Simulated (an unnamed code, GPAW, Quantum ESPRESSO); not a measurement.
# Angle-resolved view of monolayer PbBiIO2, part 9 of 9

How far below the vacuum do the levels of monolayer PbBiIO2 lie, and where along the normal do they sit? Spin–orbit coupling is left out of the bands unless a step names it.

unnamed code, Quantum ESPRESSO 7.5 and GPAW 26.7.0; DFT, LDA, plane-wave PAW, default files, scalar-relativistic (the session's first sound run).

So far. Step 4 (Layer-resolved bands, DOS and potential): The largest force component on a free atom is 0.102 eV/Å. The relaxation held a dispersion term that this run leaves out, so the two needn't agree; the term doesn't enter the levels.

**10. GPAW with atomic orbitals (continued)**

Level of this step: DFT, LDA, PAW datasets of GPAW, numerical atomic orbitals (LCAO), scalar-relativistic (GPAW).

Peaks of A(k,E) at the labelled points: for each region the eleven nearest the zero at most, each over 6 % of that point's highest, and the highest may be left out; weight and spread sum the levels within three half widths or 0.3 eV, so near peaks share levels. Peaks of the spectral function, the first 40 of 88 rows:

```csv
point,weight on,E (eV),A (1/eV),weight near the peak,rms spread of levels (eV)
M,total,-4.18,3.316,2,0
M,total,-3.32,1.886,1,0
M,total,-1.88,5.073,4,0.203
M,total,-1.4,3.07,5,0.3
M,total,-0.36,1.857,1,0
M,total,3,3.264,2,0
M,total,4.42,1.835,1,0
M,total,5.32,3.358,2,0
M,top,-4.18,0.612,0.364,0
M,top,-3.32,0.356,0.176,0
M,top,-1.9,2.193,1.376,0.022
M,top,-0.36,0.952,0.572,0
M,top,3,0.512,0.31,0
M,top,4.42,0.486,0.284,0
M,top,5.32,0.439,0.258,0
M,middle,-4.18,1.244,0.765,0
M,middle,-3.32,0.457,0.234,0
M,middle,-1.86,0.762,0.687,0.226
M,middle,-1.38,0.734,0.962,0.306
M,middle,-0.38,0.195,0.083,0
M,middle,3,0.855,0.523,0
M,middle,4.42,0.639,0.361,0
M,middle,5.32,0.954,0.572,0
M,bottom,-4.18,0.87,0.532,0
M,bottom,-3.32,0.271,0.123,0
M,bottom,-1.84,1.378,0.995,0.159
M,bottom,-0.36,0.244,0.118,0
M,bottom,3,1.4,0.867,0
M,bottom,4.44,0.216,0.067,0
M,bottom,5.32,1.474,0.891,0
Γ,total,-6.06,1.684,1,0
Γ,total,-4.76,3.261,2,0
Γ,total,-2,4.321,3,0.087
Γ,total,-1.16,2.338,1,0
Γ,total,-0.52,5.013,3,0.014
Γ,total,1.6,1.823,1,0
Γ,total,2.22,1.805,1,0
Γ,total,4.74,3.247,2,0
Γ,top,-1.14,0.954,0.424,0
Γ,top,-0.54,2.964,1.826,0.01
```

The planar mean, electrostatic potential oscillates, so the rows of the table below give means over windows of 0.5 Å about each position, cut where the curve ends. Its maxima inside the range that stand out by 2 % of the span (Å: eV): 8.44: -4.61, 9.33: -4.05, 10.90: -2.37. Its minima: 7.76: -11.3, 8.84: -10.3, 10.01: -11.6, 11.68: -11.5.

From the valence-band maximum. Table of planar mean, electrostatic potential by z; means over each step:

| z (Å) | planar mean, electrostatic potential (eV) |
| --- | --- |
| 0.0 | 4.65 |
| 0.5 | 4.43 |
| 1.0 | 4.43 |
| 1.5 | 4.43 |
| 2.0 | 4.43 |
| 2.5 | 4.43 |
| 3.0 | 4.43 |
| 3.5 | 4.43 |
| 4.0 | 4.43 |
| 4.5 | 4.43 |
| 5.0 | 4.42 |
| 5.5 | 4.36 |
| 6.0 | 4.09 |
| 6.5 | 3.09 |
| 7.0 | -0.553 |
| 7.5 | -8.49 |
| 8.0 | -8.89 |
| 8.5 | -5.96 |
| 9.0 | -8.07 |
| 9.5 | -5.63 |
| 10.0 | -10.7 |
| 10.5 | -6.27 |
| 11.0 | -3.21 |
| 11.5 | -9.15 |
| 12.0 | -7.63 |
| 12.5 | 1.51 |
| 13.0 | 5.44 |
| 13.5 | 6.39 |
| 14.0 | 6.56 |
| 14.5 | 6.59 |
| 15.0 | 6.59 |
| 15.5 | 6.59 |
| 16.0 | 6.59 |
| 16.5 | 6.59 |
| 17.0 | 6.59 |
| 17.5 | 6.59 |
| 18.0 | 6.59 |
| 18.5 | 6.59 |
| 19.0 | 6.59 |
| 19.5 | 6.59 |

The DOS has structure finer than the step of the table below, so its rows give means over 1 eV, whole bins alone (the curve runs from -23.8 to 7.93 eV). Peaks (eV: height): -22.4: 41.3, -17.4: 7.04, -15.8: 25.7, -2.7: 8.03, -1.3: 7.92, -0.5: 8.59, 4.3: 7.05.

The DOS by E, zero at the valence-band maximum; means over each step:

```
E (eV)  DOS (states/eV/cell)
   -23                  1.53
   -22                  8.47
   -21                     0
   -20                     0
   -19                5.6e-4
   -18                  1.94
   -17                  2.06
   -16                  6.92
   -15                  3.07
   -14               0.00400
   -13                     0
   -12                 0.549
   -11                  1.52
   -10                  1.38
    -9                 0.566
    -8                 0.629
    -7                  1.08
    -6                 0.284
    -5                  1.73
    -4                  2.37
    -3                  3.29
    -2                  2.82
    -1                  5.71
     0                  2.07
     1                0.0100
     2                 0.244
     3                  2.34
     4                  3.77
     5                  3.12
     6                  1.87
     7                 0.650
```

Levels are drawn here with a half width of 0.2 eV, so heights of A(k,E) don't compare between steps with other widths.

**11. Cross-check between programs**

Same cell, functional and SCF mesh; potentials, basis and cutoffs are each program's own. Levels count from each run's own zero. The LCAO run uses a double-zeta polarised basis, which isn't converged: its levels can miss those of plane waves by tenths of an eV or more, filled ones included.

```
                             quantity  unnamed    QE   GPAW  GPAW LCAO
ionisation potential, upper face (eV)    6.70   6.70   6.71       6.59
                      level at M (eV)   -1.84  -1.83  -1.81      -1.82
                      level at M (eV)   -1.43  -1.42  -1.44      -1.41
                      level at M (eV)   -1.17  -1.16  -1.18      -1.16
                      level at M (eV)   -0.39  -0.39  -0.39      -0.35
                      level at Γ (eV)   -1.24  -1.24  -1.22      -1.16
                      level at Γ (eV)   -0.58  -0.57  -0.57      -0.54
                      level at Γ (eV)   -0.51  -0.51  -0.51      -0.51
                      level at Γ (eV)    1.64   1.63   1.63       1.60
                      level at X (eV)   -1.12  -1.11  -1.10      -1.09
                      level at X (eV)   -0.56  -0.57  -0.54      -0.54
                      level at X (eV)   -0.55  -0.54  -0.54      -0.54
                      level at X (eV)    0.00   0.00   0.00       0.00
```

**12. Results**

| Item | Value |
| --- | --- |
| ionisation potential | 6.70 eV (upper face; lower face 4.47 eV) |
| electron affinity (Kohn–Sham) | 5.06 eV (slab's lowest empty level against the upper vacuum) |

In words: The valence top of monolayer PbBiIO2 lies 6.70 eV (upper face; lower face 4.47 eV) below the vacuum and the lowest empty level 5.06 eV below the vacuum of the upper face. The gap on the path is indirect, from X to Γ. At 21.2 eV the valence spectrum has its highest listed peaks within 9.65 eV at 0.6 eV (I 5p), 1.2 eV (I 5p), 2.1 eV (O 2p), 2.6 eV (O 2p) and 4.0 eV (O 2p). At 1486.7 eV the valence spectrum has its highest listed peaks within 13 eV at 0.6 eV (I 5p) and 11.3 eV (I 5s), and the deeper Bi 5d line at 22.2 eV is higher still (without the spin–orbit splitting that a measurement shows). The shell named is the one with most of the intensity, cross sections included, not always the one with most states there. The plane-wave programs agree on the ionisation potential, upper face to 0.01 eV. Over the 12 levels in this table, those of QE differ from the unnamed code's by 0.005 eV on average and 0.009 eV at most, matching each to the nearest level within 0.3 eV. Over the 12 levels in this table, those of GPAW differ from the unnamed code's by 0.011 eV on average and 0.033 eV at most, matching each to the nearest level within 0.3 eV. Over the 12 levels in this table, those of GPAW LCAO differ from the unnamed code's by 0.025 eV on average and 0.071 eV at most, matching each to the nearest level within 0.3 eV. The structure comes from a computed Materials Project entry, not from a measurement. The in-plane lattice is the parent's, not this functional's own, and band edges are sensitive to such strain. Semilocal functionals put filled localised shells such as Bi 5d too near the top of the filled states. Spin–orbit coupling is left out, which matters for the heavy atoms here. The affinity uses the Kohn–Sham gap, which is too small, so the true affinity is lower and the true ionisation potential usually higher.

Measured cost of this study's runs, whether or not they are used above (BiPbIO2, 5 atoms), on shared hosts:

| program | run | level | k-mesh | cutoff | hardware | wall time |
| --- | --- | --- | --- | --- | --- | --- |
| unnamed code | SCF, states at listed k-points, fields at the nuclei and DOS | LDA | 6×6×1 | 420 eV | 4 threads of Intel Xeon Platinum 8375C at 2.90GHz (Ice Lake) | 12 s |

Each time is that of one step. Some steps read the files of earlier runs, which need not all be listed here.

[Logs are printed without paths, hosts, clocks, repeated set-up lines and the standing remarks that a program may print on its own settings, such as how far it seeks lower states.]

[Hosts, paths, dates, database ids (printed as entryN), source tags and the programs' standing remarks are cut or masked in the printed files.]

[Maps of the electrostatic potential energy from the unnamed code leave out the sawtooth potential of an applied field or a dipole correction, so their vacuum need not be flat; work functions include it.]
